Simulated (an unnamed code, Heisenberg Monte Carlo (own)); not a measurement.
**FeO (Wuestite): the spin model worked by hand**

The couplings of FeO (Wuestite) come from one DFT run. What ordering temperature do they give in mean field, and can the program's values be reproduced by hand?

Method: PBEsol with U = 4.5 eV on Fe d; plane-wave spin-polarised DFT, collinear, PAW, exchange couplings from one run's states; PAW set soft_1, in the unnamed code.

In doubt: couplings from runs with rigid moments are approximate, which bears on exchange couplings and what follows from them.

## 1. Set-up

The structure is trigonal, space group R-3m (No. 166). Conventional cell: a = 3.038 Å, b = 3.038 Å, c = 7.559 Å, α = 90.00°, β = 90.00°, γ = 120.00°. Nearest to Fe lie 6 O at 2.16 Å. Nearest to O lie 6 Fe at 2.16 Å. Farther neighbours and most contacts between anions are not listed.

As a file:

```cif
data_structure
_symmetry_space_group_name_H-M 'P 1'
_symmetry_Int_Tables_number 1
_cell_length_a 6.1397
_cell_length_b 5.3356
_cell_length_c 5.3356
_cell_angle_alpha 33.077
_cell_angle_beta 29.653
_cell_angle_gamma 29.653
_cell_volume 40.27
loop_
_atom_site_label
_atom_site_type_symbol
_atom_site_fract_x
_atom_site_fract_y
_atom_site_fract_z
_atom_site_occupancy
Fe1 Fe 0.00000 0.00000 0.00000 1
Fe2 Fe 0.50000 0.00000 0.00000 1
O3 O 0.75000 0.50000 0.50000 1
O4 O 0.25000 0.50000 0.50000 1
```

## 2. Given

File input.yaml:

```yaml
crystal:
  lattice:
    - [3.0376418046, 1.7537833136, 5.0391545692]
    - [0.0, 1.7537833136, 5.0391545692]
    - [1.5188209023, -0.8768916567, 5.0391545692]
  atoms:
    - { symbol: Fe, position: [0.0, 0.0, 0.0], spin: 3.4 }
    - { symbol: Fe, position: [0.5, 0.0, 0.0], spin: -3.4 }
    - { symbol: O, position: [0.75, 0.5, 0.5] }
    - { symbol: O, position: [0.25, 0.5, 0.5] }
magnetization:
  spin_polarized: true
kpoints:
  mp_grid: { grid: [6, 12, 12] }
  band_path:
    path:
      - [0.0, 0.0, 0.0]
      - [0.5, 0.5, 0.5]
      - [0.5, 0.186854293, 0.813145707]
      - [0.1262914141, -0.186854293, 0.5]
      - [0.5, 0.0, 0.5]
      - [0.0, 0.0, 0.0]
      - [0.0, -0.3434271465, 0.3434271465]
    npoints: 11
hamiltonian:
  xc: pbesol
  hubbard:
    sites: [{ species: Fe, l: d, u_eff: 4.5, starting_ns: occupation_matrices }]
    projectors: ortho-atomic
  pseudopotentials: { kind: paw, paw: { folder: soft_1 }, xc_functional: pbe }
scf:
  occupations: { method: fermi_dirac, width: 0.05 }
  lower_state_search: "off"
output:
  write_bands: true
  eigenstates:
    nscf_kmesh: { grid: [6, 12, 12] }
    top_band: c44
    exchange_couplings: { magnetic: [{ species: Fe }] }
checkpoint:
  read: ground.run
```

The run is started by

```console
> dft run input.yaml --threads 4 --pin off --max-ram 8192MiB --backend cpu --events-out ev --progress --plain --runs-dir out
```

Numbers of over 12 decimals in the logs are rounded to 6 here.

Log:

```text
[...]
k-point 1 ↑: bands = [... 18 lower, 10.7598, 11.6957, 11.7430, 12.5046, 15.1774, 16.2600, 16.3192, 17.3965, ... 5 higher]
  k-point 2 ↑: bands = [... 18 lower, 10.4535, 11.9189, 12.0172, 12.4755, 15.9745, 16.3870, 16.4272, 17.2885, ... 5 higher]
  k-point 97 ↓: bands = [... 18 lower, 10.5721, 12.2457, 12.3635, 12.3635, 16.2481, 16.2481, 17.2396, 17.3576, ... 5 higher]
Occupation matrices written to <dir>
[key lines of the parts left out:]
SCF converged after 14 iterations
Magnetization: 0.0000 μB (22.0000 up, 22.0000 down)
Free energy (F): -10014.993043 eV
Fermi energy:    13.812651 eV
```

The job ended after 4.5 min (4 threads of Intel Xeon 6975P-C (Granite Rapids), shared host; peak memory 1.6 GiB).

This run about the antiferromagnetic state, at constrained moments, gave the couplings below. The convention is E = −Σ J_ij e_i·e_j over ordered pairs of unit vectors, so every pair counts twice and J > 0 favours parallel moments. The Fe atoms that carry the moments see the same couplings, so one of them stands for all; s is +1 for neighbours whose moment is parallel in this state and −1 for opposed ones.

```
distance (Å)  neighbours z   s  J (meV)
        3.04             6  +1     1.64
        3.07             6  -1    0.935
        4.32             6  -1    -4.41
        5.26             6  +1   0.0533
        5.28            12  -1  0.00921
        5.34             6  +1  0.00389
        6.08             6  +1   -0.105
```

Shells beyond 6.08 Å are left out: from this cut on the running sum stays, over the next shells, within 2.5 % of the sum out to 9.6 Å, so closeness to the program's value is partly built in; the exercise shows the formula.

## 3. The molecular field

Replace the neighbours of one spin by their thermal mean, ⟨e_j⟩ = s_j m ẑ. Since each pair enters the energy twice, the spin feels E = −h e_z with h = 2 J₀ m and J₀ = Σ z s J. A classical unit vector in this field has m = L(h/k_BT), and the Langevin function starts as L(x) ≈ x/3. A solution with m ≠ 0 first appears where 2 J₀/(3 k_BT) = 1.

| distance (Å) | z × s × J | term (meV) | running J₀ (meV) | 2 J₀/3k_B (K) |
| --- | --- | --- | --- | --- |
| 3.04 | 6 × (+1) × (1.64) | 9.84 | 9.84 | 76.1 |
| 3.07 | 6 × (-1) × (0.935) | -5.61 | 4.23 | 32.7 |
| 4.32 | 6 × (-1) × (-4.41) | 26.5 | 30.7 | 237 |
| 5.26 | 6 × (+1) × (0.0533) | 0.320 | 31.0 | 240 |
| 5.28 | 12 × (-1) × (0.00921) | -0.111 | 30.9 | 239 |
| 5.34 | 6 × (+1) × (0.00389) | 0.0233 | 30.9 | 239 |
| 6.08 | 6 × (+1) × (-0.105) | -0.63 | 30.3 | 234 |

With k_B = 0.08617 meV/K: T = 2 × 30.29 / (3 × 0.08617) = 234 K. The program, summing all shells, gives 232 K.

## 4. A check against total energies

The energy of a collinear order is −Σ z s J a spin, with the signs s of that order. Summed by program over every pair out to 9.6 Å, against the free energies of self-consistent runs at a smearing of 0.05 eV (meV a magnetic atom, above «antiferro q=(1/2,1/2,1/2) +−»; q in fractions of the reciprocal vectors of the smallest cell):

| typed order | from the couplings | self-consistent | largest moment (μB) |
| --- | --- | --- | --- |
| antiferro q=(0,0,1/2) +− | 5.84 | 3.87 | 3.43 |
| ferro + | 42.4 | 48.0 | 3.49 |
| antiferro q=(0,1/2,1/2) +− | 62.3 | 60.3 | 3.46 |

## 5. What came out

```
J₀ from the table                     : 30.3 meV
mean-field temperature by hand        : 234 K
mean-field temperature of the program : 232 K
```

In words: The table gives J₀ = 30.3 meV and a mean-field temperature of 234 K, 0.94 % from the program's value. Summed by distance, the neighbours at 4.32 Å support the order most, with 26.5 meV. The negative terms, 3 of 7, work against the order and lower J₀ by 6.35 meV together. The couplings miss the energies of the other orders by up to 51 %; leaving out the last 1 Å of pairs moves the sums by up to 0.0720 meV. Fluctuations lower the estimate: 180 K by Tyablikov, 170 K by Monte Carlo (own code), smoothed heat-capacity peak and 188 K by its susceptibility peak, against 232 K in mean field.

To bear in mind: In sibling runs with other settings (the kind of rotation, the Hubbard U and strain; 1 of 11 at rigid moments) the mean-field temperature, where this order stays the lowest by its couplings, runs from 147 to 363 K; it is not, or not firmly, in 1 (U = 0). This exercise is set only for crystals whose listed pairs give the program's mean-field value within 4 %, so that agreement is no test of the method. Temperatures are for classical spins of fixed length. The cell is a database entry; whether it is the phase that this substance takes at low temperature was not checked, so the results belong to this structure alone. The program's own search for lower states was off in the run that this rests on.

[Logs and program files are shortened in this print: banners, set-up blocks, solver, clock and traceback lines can be left out without a mark of their own.]

[Logs are printed without paths, hosts, clocks, repeated set-up lines and the standing remarks that a program may print on its own settings, such as how far it seeks lower states.]

[Hosts, paths, dates, database ids (printed as entryN), source tags and the programs' standing remarks are cut or masked in the printed files.]

[Where a cell is said to come from a database of computed structures, the database is the Materials Project.]
